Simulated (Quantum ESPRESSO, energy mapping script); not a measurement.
**Spin model of CuF2 monolayer from collinear orders**

Wanted: the magnetic order of CuF2 monolayer, its couplings and an estimate of its ordering temperature, by LDA+U (3 eV), QE, GBRV.

Calculated with Quantum ESPRESSO 7.5; LDA with U = 3 eV on Cu d, ortho-atomic projectors; plane waves, U on orthogonalised atomic orbitals unless named otherwise, collinear spin, no spin–orbit coupling.

## 1. The structure

The cell holds 3 atoms: 1 Cu and 2 F. Cell: a = 3.733 Å, b = 3.733 Å, c = 15.000 Å, α = 90.0°, β = 90.0°, γ = 90.0°. It derives from CuF2. one layer cut from the bulk crystal, unrelaxed, 15 A of vacuum. Vacuum lies along c.

The cell comes from a database of computed structures, and need not be the one that the compound takes in experiment.

The U corrects the self-interaction that lets semilocal functionals spread d and f electrons too far. Its value here is typed, not computed. These runs use Quantum ESPRESSO.

## 2. A first run with parallel moments

One run in the crystal's own cell, under PBE with U = 4.5 eV on Cu d, ortho-atomic projectors, Quantum ESPRESSO with GBRV potentials, shows which elements keep a moment. Transition or f elements with 0.3 μB or more enter the spin model; moments induced on other atoms do not.

The input, pw.in:

```
&control
  calculation = 'scf'
  prefix = 'pw'
  outdir = './tmp/'
  pseudo_dir = './pseudo/'
  verbosity = 'low'
/
&system
  ibrav = 0
  nat = 3
  ntyp = 2
  ecutwfc = 45
  ecutrho = 360
  nbnd = 26
  occupations = 'smearing'
  smearing = 'fd'
  degauss = 0.00367493
  nspin = 2
  starting_magnetization(1) = 0.0526
/
&electrons
  conv_thr = 7.5e-09
  electron_maxstep = 120
  mixing_beta = 0.3
  mixing_mode = 'plain'
/
ATOMIC_SPECIES
  Cu 63.5460 Cu.upf
  F 18.9984 F.upf
CELL_PARAMETERS angstrom
  3.73279800 0.00000000 0.00000000
  0.00000000 3.73279800 0.00000000
  0.00000000 0.00000000 15.00000000
ATOMIC_POSITIONS crystal
  Cu 0.00000000 0.00000000 0.50000000
  F 0.50000000 0.00000000 0.50000000
  F 0.00000000 0.50000000 0.50000000
K_POINTS automatic
  7 7 1 0 0 0
HUBBARD {ortho-atomic}
U Cu-3d 4.5
```

Launch:

```bash
OMP_NUM_THREADS=1 mpirun -n 4 pw.x -nk 4 -in pw.in > pw.out
```

The log of the run:

```text
Program PWSCF v.7.5 starts
[...]
unit-cell volume          =    1410.4472 (a.u.)^3
     number of atoms/cell      =            3
[...]
number of electrons       =        33.00
     number of Kohn-Sham states=           26
     kinetic-energy cutoff     =      45.0000  Ry
     charge density cutoff     =     360.0000  Ry
     scf convergence threshold =      7.5E-09
[...]
Exchange-correlation=  SLA  PW   PBX  PBC
[...]
Hubbard projectors: ortho-atomic
     Hubbard parameters of DFT+U (Dudarev formulation) in eV:
[...]
atomic species   magnetization
[...]
16 Sym. Ops., with inversion, found
[...]
number of k points=    10  Fermi-Dirac smearing, width (Ry)=  0.0037
[...]
Number of occupied Hubbard levels =    8.0000
     Atomic wfc used for Hubbard projectors are orthogonalized
[...]
iteration #  1     ecut=    45.00 Ry     beta= 0.30
[...]
Number of occupied Hubbard levels =    8.9412
[...]
total energy              =    -500.83683538 Ry
     estimated scf accuracy    <       0.42732736 Ry
     total magnetization       =     0.84 Bohr mag/cell
     absolute magnetization    =     0.96 Bohr mag/cell
     iteration #  2     ecut=    45.00 Ry     beta= 0.30
[...]
total energy              =    -500.93662095 Ry
     estimated scf accuracy    <       0.03802798 Ry
     total magnetization       =     0.85 Bohr mag/cell
     absolute magnetization    =     0.89 Bohr mag/cell
     iteration #  3     ecut=    45.00 Ry     beta= 0.30
[...]
total energy              =    -500.94037898 Ry
     estimated scf accuracy    <       0.01904087 Ry
     total magnetization       =     0.94 Bohr mag/cell
     absolute magnetization    =     0.98 Bohr mag/cell
[...]
total energy              =    -500.94355676 Ry
[...]
iteration # 11     ecut=    45.00 Ry     beta= 0.30
[...]
total energy              =    -500.94355695 Ry
     estimated scf accuracy    <       0.00000005 Ry
     total magnetization       =     1.00 Bohr mag/cell
     absolute magnetization    =     1.05 Bohr mag/cell
     iteration # 12     ecut=    45.00 Ry     beta= 0.30
[...]
Magnetic moment per site  (integrated on atomic sphere of radius R)
     atom   1 (R=0.206)  charge= 16.1494  magn=  0.8083
     atom   2 (R=0.206)  charge=  6.2567  magn=  0.0850
     atom   3 (R=0.206)  charge=  6.2567  magn=  0.0850
     End of self-consistent calculation
     =================== HUBBARD OCCUPATIONS ===================
     ------------------------ ATOM    1 ------------------------
     Tr[ns(  1)] (up, down, total) =   4.95636  4.15362  9.10998
     Atomic magnetic moment for atom   1 =   0.80275
     SPIN  1
     eigenvalues:
       0.976  0.994  0.994  0.995  0.996
     eigenvectors (columns):
      -1.000  0.000  0.000  0.000  0.000
      -0.000 -0.275 -0.962  0.000  0.000
[...]
occupation matrix ns (before diag.):
[...]
SPIN  2
     eigenvalues:
[...]
eigenvectors (columns):
[...]
occupation matrix ns (before diag.):
[...]
0.000  0.000  0.000  0.204 -0.000
       0.000  0.000  0.000 -0.000  0.994
     Number of occupied Hubbard levels =    9.1100
 ------ SPIN UP ------------
          k = 0.0000 0.0000 0.0000 (  7213 PWs)   bands (ev):
  -117.0906 -74.8987 -74.8987 -73.5591 -26.6976 -26.0517  -9.2909  -9.2523
    -9.2523  -9.1721  -8.7561  -8.7561  -8.3501  -7.8485  -6.7207  -6.4872
    -6.4872  -0.4511   1.2872   1.6485   3.2171   3.3734   6.2068   6.3262
     8.2326   9.9117
          k = 0.0000 0.1429 0.0000 (  7223 PWs)   bands (ev):
[...]
7.8847   8.5478
          k = 0.0000 0.2857 0.0000 (  7211 PWs)   bands (ev):
[...]
7.1223   7.3397
[...]
------ SPIN DOWN ----------
[...]
k = 0.2857 0.4286 0.0000 (  7173 PWs)   bands (ev):
[...]
6.5509   7.0081
          k = 0.4286 0.4286 0.0000 (  7154 PWs)   bands (ev):
[...]
-9.3866  -8.9335  -8.9182  -7.0718  -6.1791  -5.9117  -5.8645  -5.7078
    -1.1078   3.1790   3.9177   5.3982   5.6442   5.8486   5.9171   6.8729
     6.9314   7.0077
     the Fermi energy is    -3.9615 ev
!    total energy              =    -500.94355705 Ry
     estimated scf accuracy    <          2.4E-09 Ry
     smearing contrib. (-TS)   =      -0.00000218 Ry
     internal energy E=F+TS    =    -500.94355486 Ry
     The total energy is F=E-TS. E is the sum of the following terms:
     one-electron contribution =   -1467.73622197 Ry
     hartree contribution      =     736.95745540 Ry
     xc contribution           =     -57.46851771 Ry
     ewald contribution        =     287.26152394 Ry
     Hubbard energy            =       0.04220547 Ry
     total magnetization       =     1.00 Bohr mag/cell
     absolute magnetization    =     1.05 Bohr mag/cell
     convergence has been achieved in  12 iterations
=------------------------------------------------------------------------------=
   JOB DONE.
=------------------------------------------------------------------------------=
```

It took 21 s on 4 MPI ranks of Arm Neoverse V2, shared host; peak memory 1.1 GiB; 85 s of CPU time.

Spin moment in the sphere by atom:

| atom | spin moment in the sphere (μB) |
| --- | --- |
| Cu1 | 0.808 |
| F2 | 0.085 |
| F3 | 0.085 |

The run ends ferromagnetic; Cu carries the moments.

## 3. Parallel start in cell A (6 atoms)

Each cell gets its own parallel run on the same mesh, so that most of the mesh error cancels in the differences.

The potential files are GBRV's for LDA; pw.x takes the functional from them.

The input, pw.in:

```
&control
  calculation = 'scf'
  prefix = 'pw'
  outdir = './tmp/'
  pseudo_dir = './pseudo/'
  verbosity = 'low'
/
&system
  ibrav = 0
  nat = 6
  ntyp = 2
  ecutwfc = 45
  ecutrho = 360
  nbnd = 47
  occupations = 'smearing'
  smearing = 'fd'
  degauss = 0.00367493
  nspin = 2
  starting_magnetization(1) = 0.0526
/
&electrons
  conv_thr = 1.5e-08
  electron_maxstep = 120
  mixing_beta = 0.3
  mixing_mode = 'plain'
/
ATOMIC_SPECIES
  Cu 63.5460 Cu.upf
  F 18.9984 F.upf
CELL_PARAMETERS angstrom
  3.73279800 0.00000000 0.00000000
  0.00000000 7.46559600 0.00000000
  0.00000000 0.00000000 15.00000000
ATOMIC_POSITIONS crystal
  Cu 0.00000000 0.00000000 0.50000000
  Cu 0.00000000 0.50000000 0.50000000
  F 0.50000000 0.00000000 0.50000000
  F 0.50000000 0.50000000 0.50000000
  F 0.00000000 0.25000000 0.50000000
  F 0.00000000 0.75000000 0.50000000
K_POINTS automatic
  7 4 1 0 0 0
HUBBARD {ortho-atomic}
U Cu-3d 3
```

The log of the run:

```text
[banner, memory and clock lines left out]
Program PWSCF v.7.5 starts
[...]
unit-cell volume          =    2820.8944 (a.u.)^3
     number of atoms/cell      =            6
[...]
number of electrons       =        66.00
     number of Kohn-Sham states=           47
     kinetic-energy cutoff     =      45.0000  Ry
     charge density cutoff     =     360.0000  Ry
     scf convergence threshold =      1.5E-08
[...]
Exchange-correlation=  SLA  PZ   NOGX NOGC
[...]
Hubbard projectors: ortho-atomic
     Hubbard parameters of DFT+U (Dudarev formulation) in eV:
[...]
atomic species   magnetization
[...]
8 Sym. Ops., with inversion, found
[...]
number of k points=    12  Fermi-Dirac smearing, width (Ry)=  0.0037
[...]
Number of occupied Hubbard levels =   16.0000
     Atomic wfc used for Hubbard projectors are orthogonalized
[...]
iteration #  1     ecut=    45.00 Ry     beta= 0.30
[...]
Number of occupied Hubbard levels =   17.8653
[...]
total energy              =   -1000.92108553 Ry
     estimated scf accuracy    <       0.92579959 Ry
     total magnetization       =     1.50 Bohr mag/cell
     absolute magnetization    =     1.72 Bohr mag/cell
     iteration #  2     ecut=    45.00 Ry     beta= 0.30
[...]
total energy              =   -1001.12472623 Ry
     estimated scf accuracy    <       0.09788429 Ry
     total magnetization       =     1.36 Bohr mag/cell
     absolute magnetization    =     1.41 Bohr mag/cell
     iteration #  3     ecut=    45.00 Ry     beta= 0.30
[...]
total energy              =   -1001.12684942 Ry
     estimated scf accuracy    <       0.03386197 Ry
     total magnetization       =     1.49 Bohr mag/cell
     absolute magnetization    =     1.54 Bohr mag/cell
     iteration #  4     ecut=    45.00 Ry     beta= 0.30
[...]
total energy              =   -1001.12685437 Ry
     estimated scf accuracy    <       0.01053883 Ry
     total magnetization       =     1.53 Bohr mag/cell
     absolute magnetization    =     1.58 Bohr mag/cell
     iteration #  5     ecut=    45.00 Ry     beta= 0.30
[...]
total energy              =   -1001.12713066 Ry
     estimated scf accuracy    <       0.01389276 Ry
     total magnetization       =     1.51 Bohr mag/cell
     absolute magnetization    =     1.56 Bohr mag/cell
     iteration #  6     ecut=    45.00 Ry     beta= 0.30
[...]
total energy              =   -1001.12814064 Ry
     estimated scf accuracy    <       0.00013732 Ry
     total magnetization       =     1.54 Bohr mag/cell
     absolute magnetization    =     1.59 Bohr mag/cell
     iteration #  7     ecut=    45.00 Ry     beta= 0.30
[...]
total energy              =   -1001.12819691 Ry
     estimated scf accuracy    <       0.00007409 Ry
     total magnetization       =     1.54 Bohr mag/cell
     absolute magnetization    =     1.60 Bohr mag/cell
     iteration #  8     ecut=    45.00 Ry     beta= 0.30
[...]
total energy              =   -1001.12820965 Ry
     estimated scf accuracy    <       0.00001162 Ry
     total magnetization       =     1.55 Bohr mag/cell
     absolute magnetization    =     1.60 Bohr mag/cell
     iteration #  9     ecut=    45.00 Ry     beta= 0.30
[...]
total energy              =   -1001.12821114 Ry
     estimated scf accuracy    <       0.00000220 Ry
     total magnetization       =     1.55 Bohr mag/cell
     absolute magnetization    =     1.61 Bohr mag/cell
     iteration # 10     ecut=    45.00 Ry     beta= 0.30
[...]
total energy              =   -1001.12821179 Ry
     estimated scf accuracy    <       0.00000170 Ry
     total magnetization       =     1.55 Bohr mag/cell
     absolute magnetization    =     1.61 Bohr mag/cell
     iteration # 11     ecut=    45.00 Ry     beta= 0.30
[...]
total energy              =   -1001.12821215 Ry
     estimated scf accuracy    <       0.00000019 Ry
     total magnetization       =     1.55 Bohr mag/cell
     absolute magnetization    =     1.61 Bohr mag/cell
     iteration # 12     ecut=    45.00 Ry     beta= 0.30
[...]
total energy              =   -1001.12821223 Ry
     estimated scf accuracy    <       0.00000004 Ry
     total magnetization       =     1.55 Bohr mag/cell
     absolute magnetization    =     1.61 Bohr mag/cell
     iteration # 13     ecut=    45.00 Ry     beta= 0.30
[...]
Magnetic moment per site  (integrated on atomic sphere of radius R)
     atom   1 (R=0.206)  charge= 16.1720  magn=  0.6111
     atom   2 (R=0.206)  charge= 16.1719  magn=  0.6112
     atom   3 (R=0.206)  charge=  6.2113  magn=  0.0709
     atom   4 (R=0.206)  charge=  6.2113  magn=  0.0709
     atom   5 (R=0.206)  charge=  6.2112  magn=  0.0710
[...]
-0.000  0.991 -0.000  0.000  0.000
      -0.000 -0.000  0.991  0.000  0.000
      -0.000  0.000  0.000  0.353 -0.000
       0.000  0.000  0.000 -0.000  0.993
     Number of occupied Hubbard levels =   18.3741
 ------ SPIN UP ------------
          k = 0.0000 0.0000 0.0000 ( 14385 PWs)   bands (ev):
  -116.1610-116.1609 -74.3338 -74.3331 -74.3316 -74.3315 -73.2876 -73.2875
   -26.8847 -26.5263 -26.3301 -26.1723 -11.9880  -9.8541  -9.8526  -9.5396
    -9.4558  -9.2859  -8.5939  -8.4091  -8.1088  -8.1083  -8.1060  -8.1006
    -7.8330  -7.7921  -7.7527  -7.7309  -7.2783  -7.0689  -7.0680  -6.3616
    -6.2980  -6.2081  -0.8229   1.1925   1.6528   1.9445   2.5389   3.1154
     3.3413   3.4394   4.1446   4.3545   4.5507   5.3317   6.0465
          k = 0.0000 0.1250 0.0000 ( 14414 PWs)   bands (ev):
  -116.1610-116.1609 -74.3337 -74.3332 -74.3316 -74.3315 -73.2876 -73.2875
   -26.8448 -26.6058 -26.2806 -26.1834 -11.7666 -10.3467  -9.8332  -9.6668
    -9.2674  -9.2077  -8.7229  -8.6595  -8.1072  -8.1018  -7.9771  -7.8955
    -7.8456  -7.8012  -7.6939  -7.6920  -7.1069  -6.9830  -6.9365  -6.4464
    -6.4221  -6.3236  -0.5421   1.2298   1.3173   1.8262   2.1932   3.1759
     3.2478   3.5204   4.1417   4.2239   5.2726   5.2860   5.9873
          k = 0.0000-0.2500 0.0000 ( 14430 PWs)   bands (ev):
  -116.1610-116.1609 -74.3335 -74.3334 -74.3316 -74.3315 -73.2876 -73.2875
   -26.7388 -26.7388 -26.2190 -26.2190 -11.1573 -11.1572  -9.7730  -9.7730
    -8.9937  -8.9937  -8.9847  -8.9847  -8.1045  -8.1044  -7.8862  -7.8862
[...]
3.6328   3.6328   4.0209   4.0209   5.8119   5.8119   6.0921
          k = 0.1429 0.0000 0.0000 ( 14379 PWs)   bands (ev):
  -116.1610-116.1609 -74.3338 -74.3331 -74.3318 -74.3316 -73.2876 -73.2875
[...]
3.5744   3.6384   4.3429   4.5743   4.7647   5.5001   6.1244
          k = 0.1429 0.1250 0.0000 ( 14403 PWs)   bands (ev):
  -116.1610-116.1609 -74.3337 -74.3332 -74.3318 -74.3316 -73.2876 -73.2875
[...]
3.4178   3.7508   4.2865   4.4311   5.4550   5.4946   6.2093
          k = 0.1429-0.2500 0.0000 ( 14408 PWs)   bands (ev):
  -116.1610-116.1609 -74.3335 -74.3333 -74.3318 -74.3316 -73.2876 -73.2875
[...]
3.7935   3.7935   4.2444   4.2445   5.9990   5.9990   6.1307
          k = 0.2857 0.0000 0.0000 ( 14387 PWs)   bands (ev):
  -116.1610-116.1608 -74.3338 -74.3330 -74.3321 -74.3319 -73.2876 -73.2875
[...]
4.1891   4.2240   4.9352   5.2299   5.4040   5.5614   5.8707
          k = 0.2857 0.1250 0.0000 ( 14389 PWs)   bands (ev):
  -116.1610-116.1608 -74.3337 -74.3331 -74.3321 -74.3319 -73.2876 -73.2875
[...]
4.0556   4.3589   4.7098   5.0319   5.7154   5.9334   6.0593
          k = 0.2857-0.2500 0.0000 ( 14406 PWs)   bands (ev):
  -116.1610-116.1609 -74.3335 -74.3333 -74.3321 -74.3320 -73.2876 -73.2875
[...]
4.2435   4.2436   4.8378   4.8378   6.0446   6.1429   6.1438
          k = 0.4286 0.0000 0.0000 ( 14343 PWs)   bands (ev):
  -116.1610-116.1608 -74.3338 -74.3330 -74.3323 -74.3322 -73.2876 -73.2875
[...]
4.2059   5.1158   5.1821   5.2029   5.7215   5.7273   5.8992
          k = 0.4286 0.1250 0.0000 ( 14347 PWs)   bands (ev):
[...]
k = 0.4286-0.2500 0.0000 ( 14326 PWs)   bands (ev):
[...]
------ SPIN DOWN ----------
          k = 0.0000 0.0000 0.0000 ( 14385 PWs)   bands (ev):
[...]
k = 0.0000 0.1250 0.0000 ( 14414 PWs)   bands (ev):
[...]
k = 0.0000-0.2500 0.0000 ( 14430 PWs)   bands (ev):
[...]
k = 0.1429 0.0000 0.0000 ( 14379 PWs)   bands (ev):
[...]
k = 0.1429 0.1250 0.0000 ( 14403 PWs)   bands (ev):
[...]
k = 0.1429-0.2500 0.0000 ( 14408 PWs)   bands (ev):
[...]
k = 0.2857 0.0000 0.0000 ( 14387 PWs)   bands (ev):
[...]
k = 0.2857 0.1250 0.0000 ( 14389 PWs)   bands (ev):
  -115.2612-115.2611 -73.2868 -73.2867 -73.2865 -73.2862 -72.8027 -72.8026
[...]
4.0677   4.4003   4.7167   5.0734   5.7409   5.9463   6.0813
          k = 0.2857-0.2500 0.0000 ( 14406 PWs)   bands (ev):
  -115.2612-115.2611 -73.2867 -73.2866 -73.2865 -73.2864 -72.8027 -72.8026
[...]
4.2513   4.2513   4.8815   4.8815   6.0554   6.0554   6.1700
          k = 0.4286 0.0000 0.0000 ( 14343 PWs)   bands (ev):
  -115.2612-115.2611 -73.2869 -73.2869 -73.2868 -73.2861 -72.8027 -72.8026
[...]
4.2131   5.1360   5.1871   5.2151   5.7416   5.7682   5.9006
          k = 0.4286 0.1250 0.0000 ( 14347 PWs)   bands (ev):
  -115.2612-115.2611 -73.2869 -73.2868 -73.2868 -73.2862 -72.8027 -72.8026
[...]
-3.8217  -2.4845   1.9388   2.4789   2.7524   3.1756   3.7101   4.1453
     4.3383   4.9831   5.3296   5.3365   5.3701   5.3822   5.9012
          k = 0.4286-0.2500 0.0000 ( 14326 PWs)   bands (ev):
  -115.2612-115.2611 -73.2869 -73.2868 -73.2866 -73.2864 -72.8027 -72.8026
   -26.3008 -26.3008 -26.1508 -26.1507 -11.3603 -11.3602 -10.1163 -10.1162
    -9.6810  -9.6809  -8.9253  -8.9252  -8.5786  -8.5785  -6.8581  -6.8580
    -6.7611  -6.7611  -6.4920  -6.4920  -6.0992  -6.0992  -5.9696  -5.9695
    -3.0928  -3.0924   2.4030   2.4031   2.6190   2.6190   4.1994   4.1995
     4.6109   4.6110   4.7146   4.7146   5.7844   5.7844   5.8778
     the Fermi energy is    -4.6380 ev
!    total energy              =   -1001.12821220 Ry
     estimated scf accuracy    <       0.00000001 Ry
     smearing contrib. (-TS)   =      -0.00055313 Ry
     internal energy E=F+TS    =   -1001.12765906 Ry
     The total energy is F=E-TS. E is the sum of the following terms:
     one-electron contribution =   -2935.91159000 Ry
     hartree contribution      =    1472.90203199 Ry
     xc contribution           =    -112.72678505 Ry
     ewald contribution        =     574.52304787 Ry
     Hubbard energy            =       0.08563612 Ry
     total magnetization       =     1.55 Bohr mag/cell
     absolute magnetization    =     1.61 Bohr mag/cell
     convergence has been achieved in  13 iterations
```

The job ended after 82 s (4 MPI ranks; peak memory 2.2 GiB).

Spin moment in the sphere by atom:

| atom | spin moment in the sphere (μB) |
| --- | --- |
| Cu1 | 0.611 |
| Cu2 | 0.611 |
| F3 | 0.071 |
| F4 | 0.071 |
| F5 | 0.071 |
| F6 | 0.071 |

The run ends ferromagnetic.

(Part 1 of 2 ends here.)

[Logs and program files are shortened in this print: banners, set-up blocks, solver, clock and traceback lines can be left out without a mark of their own.]

[Logs are printed without paths, hosts, clocks, repeated set-up lines and the standing remarks that a program may print on its own settings, such as how far it seeks lower states.]

[Hosts, paths, dates, database ids (printed as entryN), source tags and the programs' standing remarks are cut or masked in the printed files.]

[Where a cell is said to come from a database of computed structures, the database is the Materials Project.]
